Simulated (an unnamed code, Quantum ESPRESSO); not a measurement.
# TePb (Fm-3m): Raman and infrared activity

Aim: Raman and infrared lines of TePb (Fm-3m).

Method: DFT LDA, scalar-relativistic, plane waves, PseudoDojo norm-conserving pseudopotentials, in Quantum ESPRESSO 8.0 development, patched.

The experiments to compare with:

“Correlated local dipoles in PbTe” (2017, arxiv:1709.02863) reports for PbTe, rocksalt, by single-crystal x-ray diffraction (melt-grown single-crystal fragment, about 42 um across, 125 K): lattice constant a (cubic lattice constant a at 125 K) 6.4397 ± 0.0001 Å.

For PbTe, rock salt (bulk crystal, 300 K), “Lattice Properties of PbX (X = S, Se, Te): Experimental Studies and ab initio Calculations Including Spin-Orbit Effects” (2008, arxiv:0808.3152) quotes earlier work: infrared mode (TO at Gamma) 32 cm⁻¹ [soft, strongly temperature-dependent mode (18 cm-1 at 5 K); room-temperature value not …].

Most raw output is cut from this account.

In doubt: the program warns that the response may not be converged on this k-mesh (step 10), which bears on the force constants and all frequencies.

### Step 1. The starting structure

Symmetry: Fm-3m, No. 225, cubic system. Conventional cell: a = 6.462 Å, b = 6.462 Å, c = 6.462 Å, α = 90.00°, β = 90.00°, γ = 90.00°. Te has 6 Pb at 3.23 Å nearest. Nearest to Pb lie 6 Te at 3.23 Å. Farther neighbours and most contacts between anions are not listed.

### Step 2. A probe with smearing

A cheap run with smearing and empty bands tells whether the crystal has a gap, which decides between fixed occupations and smearing later on.

File probe.in:

```
&control
   calculation = 'scf'
   prefix = 'x'
   outdir = './tmp'
   pseudo_dir = './pseudo'
   tprnfor = .true.
   tstress = .true.
   verbosity = 'high'
/
&system
   ibrav = 0
   nat = 2
   ntyp = 2
   ecutwfc = 82.0
   occupations = 'smearing'
   smearing = 'gaussian'
   degauss = 0.01
/
&electrons
   conv_thr = 1.0d-07
   mixing_beta = 0.7
   electron_maxstep = 100
/
ATOMIC_SPECIES
 Te    127.6000  Te.upf
 Pb    207.2000  Pb.upf
CELL_PARAMETERS angstrom
    -3.231000000    0.000000000    3.231000000
     0.000000000    3.231000000    3.231000000
    -3.231000000    3.231000000    0.000000000
ATOMIC_POSITIONS crystal
 Te     0.500000000   0.500000000   0.500000000
 Pb     0.000000000   0.000000000   0.000000000
K_POINTS automatic
 6 6 6 0 0 0
```

On the command line:

```
> OMP_NUM_THREADS=1 mpirun -n 4 pw.x -nk 4 -in probe.in > probe.out
```

This step gave:

```yaml
volume_per_atom: 33.73 Å³
pressure: -1.707 GPa
gap_on_the_k_mesh: 0.6554 eV
```

A gap of 0.66 eV opens on this mesh, so the crystal is taken as an insulator; the start stands at -1.7 GPa.

### Step 3. Relaxing the cell and atoms

The relaxation runs at a cutoff a fifth above that of the response, since stress converges more slowly with the basis than frequencies do. Forces and stress are brought to rest with tight thresholds.

File relax.in:

```
&control
   calculation = 'vc-relax'
   prefix = 'x'
   outdir = './tmp'
   pseudo_dir = './pseudo'
   tprnfor = .true.
   tstress = .true.
   forc_conv_thr = 2.0d-05
   etot_conv_thr = 1.0d-07
   nstep = 40
/
&system
   ibrav = 0
   nat = 2
   ntyp = 2
   ecutwfc = 98
   occupations = 'fixed'
   nbnd = 17
/
&electrons
   conv_thr = 1.0d-11
   mixing_beta = 0.7
   electron_maxstep = 100
/
&ions
/
&cell
   press_conv_thr = 0.2
/
ATOMIC_SPECIES
 Te    127.6000  Te.upf
 Pb    207.2000  Pb.upf
CELL_PARAMETERS angstrom
    -3.231000000    0.000000000    3.231000000
     0.000000000    3.231000000    3.231000000
    -3.231000000    3.231000000    0.000000000
ATOMIC_POSITIONS crystal
 Te     0.500000000   0.500000000   0.500000000
 Pb     0.000000000   0.000000000   0.000000000
K_POINTS automatic
 6 6 6 0 0 0
```

On the command line:

```
> OMP_NUM_THREADS=1 mpirun -n 4 pw.x -nk 4 -in relax.in > relax.out
```

Step by step:

| step | energy less that of the first step (eV) | largest force (eV/Å) | pressure (GPa) | volume (Å³) |
| --- | --- | --- | --- | --- |
| 1 | 0.0000 | 0.0000 | -1.71 | 67.46 |
| 2 | -0.0056 | 0.0000 | -1.34 | 66.87 |
| 3 | -0.0113 | 0.0000 | -0.76 | 66.00 |
| 4 | -0.0138 | 0.0000 | 0.04 | 64.90 |
| 5 | -0.0138 | 0.0000 | 0.00 | 64.95 |
| 6 | -0.0138 | 0.0000 | 0.00 | 64.95 |
| 7 | -0.0137 | 0.0000 | 0.00 | 64.95 |

| conventional cell, symmetrised | before | after | change |
| --- | --- | --- | --- |
| a (Å) | 6.462 | 6.381 | -1.3 % |
| b (Å) | 6.462 | 6.381 | -1.3 % |
| c (Å) | 6.462 | 6.381 | -1.3 % |
| volume (Å³/atom) | 33.73 | 32.48 | -3.7 % |

Final coordinates:

```xyz
2
Lattice="-3.1905 0.0000 3.1905 0.0000 3.1905 3.1905 -3.1905 3.1905 0.0000" Properties=species:S:1:pos:R:3 pbc="T T T"
Te   -3.1905    3.1905    3.1905
Pb    0.0000    0.0000    0.0000
```

The last row of the table of steps is pw.x's closing run on a basis chosen anew for the final cell, so its energy can jump.

Numbers from this step:

* volume per atom: 32.48 Å³
* pressure: 0.002 GPa
* gap on the k-mesh: 0.5759 eV

The volume changes by -3.7 % from the cell with which this run began.

### Step 4. Ground state

Perturbation theory inherits every error of the wavefunctions, so the threshold is set near the limit of the arithmetic. With a gap, occupations are fixed, which also allows the response to an electric field.

File scf.in:

```
&control
   calculation = 'scf'
   prefix = 'x'
   outdir = './tmp'
   pseudo_dir = './pseudo'
   tprnfor = .true.
   tstress = .true.
/
&system
   ibrav = 0
   nat = 2
   ntyp = 2
   ecutwfc = 82.0
   occupations = 'fixed'
   nbnd = 17
/
&electrons
   conv_thr = 1.0d-12
   mixing_beta = 0.7
   electron_maxstep = 100
/
ATOMIC_SPECIES
 Te    127.6000  Te.upf
 Pb    207.2000  Pb.upf
CELL_PARAMETERS angstrom
    -3.190495526    0.000000000    3.190495526
     0.000000000    3.190495526    3.190495526
    -3.190495526    3.190495526    0.000000000
ATOMIC_POSITIONS crystal
 Te     0.500000000   0.500000000   0.500000000
 Pb     0.000000000   0.000000000   0.000000000
K_POINTS automatic
 6 6 6 0 0 0
```

On the command line:

```
> OMP_NUM_THREADS=1 mpirun -n 4 pw.x -nk 4 -in scf.in > scf.out
```

Read from the output:

* pressure: -0.003000 GPa

The cell stands at -0.0030 GPa, close enough for phonons.

### Step 5. Linear response at Γ

At q = 0 one unit cell holds all displacements; symmetry groups them into irreducible representations that are solved one by one. The response to a field gives ε∞ and the Born charges, which polar modes need. Third-order response adds the Raman tensors.

File ph.in:

```
phonons
&inputph
   prefix = 'x'
   outdir = './tmp'
   fildyn = 'g.dyn'
   tr2_ph = 1.0d-18
   epsil = .true.
   lraman = .true.
   elop = .true.
/
0.000000000000 0.000000000000 0.000000000000
```

On the command line:

```
> OMP_NUM_THREADS=1 mpirun -n 4 ph.x -nk 4 -in ph.in > ph.out
```

Numbers from this step:

```
miss of the charge sum rule                                       : 0.04656 e
largest acoustic frequency at the zone centre before the sum rule : 0.74 cm⁻¹
highest optical zone-centre mode (no LO-TO term)                  : 36.44 cm⁻¹
lowest optical zone-centre mode                                   : 36.44 cm⁻¹
mean high-frequency dielectric constant                           : 36.39
largest Born charge in size (third of the trace)                  : 5.673 e
```

Born charge (rows field, columns displacement), before the sum rule (e), principal values of the symmetric part by kind of site:

| atom | atoms with these values | low | middle | high | mean |
| --- | --- | --- | --- | --- | --- |
| Te1 | 1 | -5.67 | -5.67 | -5.67 | -5.67 |
| Pb2 | 1 | 5.63 | 5.63 | 5.63 | 5.63 |

In full for Te1:

```
-5.67  0.00  0.00
 0.00 -5.67  0.00
 0.00  0.00 -5.67
```

High-frequency dielectric tensor:

```
36.39  0.00  0.00
 0.00 36.39  0.00
 0.00  0.00 36.39
```

The acoustic modes at Γ come out as far as 0.7 cm⁻¹ from zero, where they should vanish, a small numerical error; the Born charges miss their sum rule by 0.047 e, which is fair.

### Step 6. Zone-centre analysis

A rigid shift of the crystal must cost nothing, but grids and finite bases break this; the acoustic sum rule is imposed before the matrix is diagonalised again. With Born charges the intensities follow, and the static dielectric tensor.

File dynmat.in:

```
&input
   fildyn = 'g.dyn'
   asr = 'simple'
   fileig = 'dynmat.eig'
   lperm = .true.
/
```

On the command line:

```
> dynmat.x -in dynmat.in > dynmat.out
```

This step gave:

| Property | Result |
| --- | --- |
| highest optical zone-centre mode (no LO-TO term) | 36.41 cm⁻¹ |
| lowest optical zone-centre mode | 36.41 cm⁻¹ |
| mean static dielectric constant | 267.4 |

Unit eigenvectors of the mass-weighted matrix after the sum rule; no LO-TO term. The modes at Γ (shares of kinetic energy by element, %):

| mode | frequency (cm⁻¹) | symmetry | Te % | Pb % |
| --- | --- | --- | --- | --- |
| 1 | 0.0 | acoustic | 38 | 62 |
| 2 | 0.0 | acoustic | 38 | 62 |
| 3 | 0.0 | acoustic | 38 | 62 |
| 4 | 36.4 | T1u | 62 | 38 |
| 5 | 36.4 | T1u | 62 | 38 |
| 6 | 36.4 | T1u | 62 | 38 |

Displacements in mode 5 (36.4 cm⁻¹), the largest set to 1:
```
Te1  0.00  0.00  1.00
Pb2  0.00  0.00 -0.62
```

Degenerate modes summed, no LO-TO term. Lines of the infrared spectrum (strongest = 100):

| position (cm⁻¹) | lines merged | label | IR intensity, relative |
| --- | --- | --- | --- |
| 36 | 3 | T1u | 100 |

Static dielectric tensor (ions relaxed, fixed cell):

```
267.4   0.0   0.0
  0.0 267.4   0.0
  0.0   0.0 267.4
```

The rule moves no optical mode by more than 0.1 cm⁻¹.

### Step 7. Sum rules set otherwise (asr crystal)

The rule can be imposed in more than one way; the choices should agree where the raw error is small.

File dynmat.in:

```
&input
   fildyn = 'g.dyn'
   asr = 'crystal'
   fileig = 'dynmat.eig'
   lperm = .true.
/
```

On the command line:

```
> dynmat.x -in dynmat.in > dynmat.out
```

Read from the output:

```
highest optical zone-centre mode (no LO-TO term) : 36.42 cm⁻¹
lowest optical zone-centre mode                  : 36.42 cm⁻¹
mean static dielectric constant                  : 267.3
```

Zone-centre frequencies as printed; negative means imaginary. Modes:

| mode | frequency (cm⁻¹) |
| --- | --- |
| 1 | 0 |
| 2 | 0 |
| 3 | 0 |
| 4 | 36.42 |
| 5 | 36.42 |
| 6 | 36.42 |

Against the first rule no mode moves by more than 0.1 cm⁻¹.

### Step 8. Sum rules set otherwise: a sum rule for molecules or wires on a crystal

This rule also removes rotations, which suits wires and not a crystal; it is tried to see the harm.

File dynmat.in:

```
&input
   fildyn = 'g.dyn'
   asr = 'one-dim'
   fileig = 'dynmat.eig'
   lperm = .true.
/
```

On the command line:

```
> dynmat.x -in dynmat.in > dynmat.out
```

The program raised no error, yet the settings are not those of a careful run.

The fault: a sum rule for molecules or wires on a crystal; 1 optical mode is projected out to zero frequency, as if it were a rotation, and the static dielectric tensor is spoilt.

For a crystal the rule has to be 'simple' or 'crystal'.

Zone-centre frequencies as printed; negative means imaginary. Modes:

| mode | frequency (cm⁻¹) |
| --- | --- |
| 1 | 0 |
| 2 | 0 |
| 3 | 0 |
| 4 | 0 |
| 5 | 36.42 |
| 6 | 36.42 |

### Step 9. Modes along a direction of q (1 0 0)

A longitudinal polar mode sets up a macroscopic field that stiffens it; the term hangs on the direction from which q goes to zero.

File dynmat.in:

```
&input
   fildyn = 'g.dyn'
   asr = 'simple'
   fileig = 'dynmat.eig'
   q(1) = 1.0
   q(2) = 0.0
   q(3) = 0.0
/
```

On the command line:

```
> dynmat.x -in dynmat.in > dynmat.out
```

Numbers from this step:

```
highest mode moved by the LO-TO term : 98.69 cm⁻¹
```

Zone-centre frequencies as printed; negative means imaginary. Modes:

| mode | frequency (cm⁻¹) |
| --- | --- |
| 1 | 0 |
| 2 | 0 |
| 3 | 0 |
| 4 | 36.41 |
| 5 | 36.41 |
| 6 | 98.69 |

The field moves one mode, from 36 to 99 cm⁻¹; the others stay.

### Step 10. The same in the unnamed code

The same cell goes through another code at the same cutoff. The files are of one family, but the unnamed code's library holds files of its own making for some heavy elements, so those for Pb and Te may differ. Its k mesh is centred on Γ.

This step: DFT LDA, scalar-relativistic, plane waves, norm-conserving pseudopotentials of its library (PseudoDojo's, some remade) (unnamed code).

File input.yaml:

```yaml
crystal:
  lattice:
    - [-3.190495526, 0.0, 3.190495526]
    - [0.0, 3.190495526, 3.190495526]
    - [-3.190495526, 3.190495526, 0.0]
  atoms:
    - { symbol: Te, position: [0.5, 0.5, 0.5] }
    - { symbol: Pb, position: [0.0, 0.0, 0.0] }
kpoints:
  mp_grid: { grid: [6, 6, 6] }
hamiltonian:
  xc: lda
  pseudopotentials: { kind: nc, accuracy: standard }
scf:
  occupations: { method: fixed }
output:
  eigenvalues: true
basis:
  ecutwfc: 1115.667
phonons:
  method: dfpt
  dielectric: true
  rigid_motions: translations
  raman: true
```

On the command line:

```
> dft run input.yaml --threads 4 --pin off --max-ram 8192MiB --backend cpu --events-out ev --progress --plain --runs-dir out
```

It took 6.6 min on 4 threads; peak memory 2.1 GiB.

Numbers from this step:

* gap on the k-mesh: 0.5803 eV
* sum-rule residual before enforcement: 1.47e-4 eV/Å²
* miss of the charge sum rule: 0.005887 e
* estimated error of the dielectric tensor: 0.1817
* estimated error of the Born charges: 0.06668 e
* highest optical zone-centre mode (no LO-TO term): 35.86 cm⁻¹
* lowest optical zone-centre mode: 35.86 cm⁻¹
* mean high-frequency dielectric constant: 32.63
* largest Born charge in size (third of the trace): 6.014 e
* mean static dielectric constant: 302.4
* highest mode moved by the LO-TO term: 109.2 cm⁻¹

Transverse modes. Infrared lines, with heights relative to the strongest:

| position (cm⁻¹) | label | IR intensity ((D/Å)²/amu), degenerate modes summed, relative |
| --- | --- | --- |
| 36 | T1u | 100 |

The log warns that the force constants on this k mesh are to be taken as unconverged.

### Step 11. The two compared: QE PseudoDojo and the unnamed code, library NC

Worked out from the results:

```
root-mean-square difference : 0.55 cm⁻¹
largest difference          : 0.55 cm⁻¹
```

Frequencies side by side, by row:

| q (reciprocal lattice) | mode | QE PseudoDojo (cm⁻¹) | unnamed code, library NC (cm⁻¹) |
| --- | --- | --- | --- |
| 0 0 0 | 1 | 0 | 0 |
| 0 0 0 | 2 | 0 | 0 |
| 0 0 0 | 3 | 0 | 0 |
| 0 0 0 | 4 | 36.41 | 35.86 |
| 0 0 0 | 5 | 36.41 | 35.86 |
| 0 0 0 | 6 | 36.41 | 35.86 |

The two runs side by side. Further quantities:

| quantity | QE PseudoDojo | unnamed code, library NC |
| --- | --- | --- |
| mean ε∞ | 36.39 | 32.63 |
| largest Born charge in size (e; the first before, the second after the charge sum rule) | 5.673 | 6.014 |
| summed IR intensity ((D/Å)²/amu) | 27.98 | 31.7 |

At the zone centre the largest difference (acoustic modes at Γ apart) is 2 % of the highest mode; ε∞ differs by 12 %.

### Step 12. Summary of results

| Item | Value |
| --- | --- |
| space group after relaxation | Fm-3m |
| volume per atom | 32.5 Å³ |
| gap on the k-mesh | 0.576 eV |
| highest optical zone-centre mode (no LO-TO term) | 36.4 cm⁻¹ |
| highest mode moved by the LO-TO term (probably not converged in the k mesh) | 98.7 cm⁻¹ |
| mean high-frequency dielectric constant (probably not converged in the k mesh) | 36.4 |
| largest Born charge in size (third of the trace) (probably not converged in the k mesh) | 5.67 e |
| mean static dielectric constant (probably not converged in the k mesh) | 267.4 |
| imaginary optical modes at the zone centre (no q mesh in this session) | none |
| largest difference from the unnamed code, library NC | 0.55 cm⁻¹ |

What this shows: No mode is Raman active in this structure; the strongest infrared line lies at 36 cm⁻¹. At the LDA level the optical modes of TePb (Fm-3m) at the zone centre (no LO-TO term) lie at 36 cm⁻¹. Along the directions run, the highest mode that the macroscopic field moves lies at 99 cm⁻¹. Lattice motion raises the mean dielectric constant from 36.39 to 267.4. ε∞, the Born charges and what follows from them are probably not converged in the k mesh. The Lyddane-Sachs-Teller relation holds: (ωLO/ωTO)² is 7.35 and ε₀/ε∞ is 7.35. QE PseudoDojo and the unnamed code, library NC agree to 0.55 cm⁻¹ (2 % of the highest mode compared) on all solved modes but the acoustic ones at Γ, without the LO-TO term. The highest LO mode, which hangs on the field response, is 99 against 109 cm⁻¹. The mean ε∞ is 36.39 against 32.63: the first is summed on the ground state's k mesh, while the unnamed code refines the mesh of its field response, and the potentials differ. These are harmonic frequencies at zero temperature: anharmonic shifts and linewidths and thermal expansion are left out. Spin-orbit coupling is left out, which can matter for the heavy elements here. The total energies of the two programs lie far apart, so at least one potential file in the unnamed code's library differs from the published one read by the first program. The unnamed code's log warns that force constants on this k mesh are to be taken as unconverged, an error that the frequencies of both programs share. The build is a development version in which the Raman tensors of release 7.5 are mended; dynmat.x leaves out the electro-optic term of LO lines.

Comparison with the measured values:

| quantity | measured | LDA PseudoDojo norm-conserving, Quantum ESPRESSO |
| --- | --- | --- |
| lattice constant a (Å) | 6.4397 | 6.381 (-0.9 %) |
| infrared mode, TO at Gamma (cm⁻¹) | 32 | 36 (+13.7 %) |

Measured values from arxiv:1709.02863 (2017) and arxiv:0808.3152 (2008).

How well it matches: The lattice constant a is off by -0.9 %: fair agreement. The infrared mode is off by +13.7 %. The grades are ours: good and fair within 0.7 and 1.5 % for the lattice constant a and 3 and 7 % for the infrared mode. For lattice constants and infrared mode the calculation has a static lattice, without zero-point motion or thermal expansion (measured at up to 300 K). Limits of convergence are named above.

[Host names and launcher messages were left out of these logs when they were recorded.]

[Logs are printed without paths, hosts, clocks, repeated set-up lines and the standing remarks that a program may print on its own settings, such as how far it seeks lower states.]

[Hosts, paths, dates, database ids (printed as entryN), source tags and the programs' standing remarks are cut or masked in the printed files.]
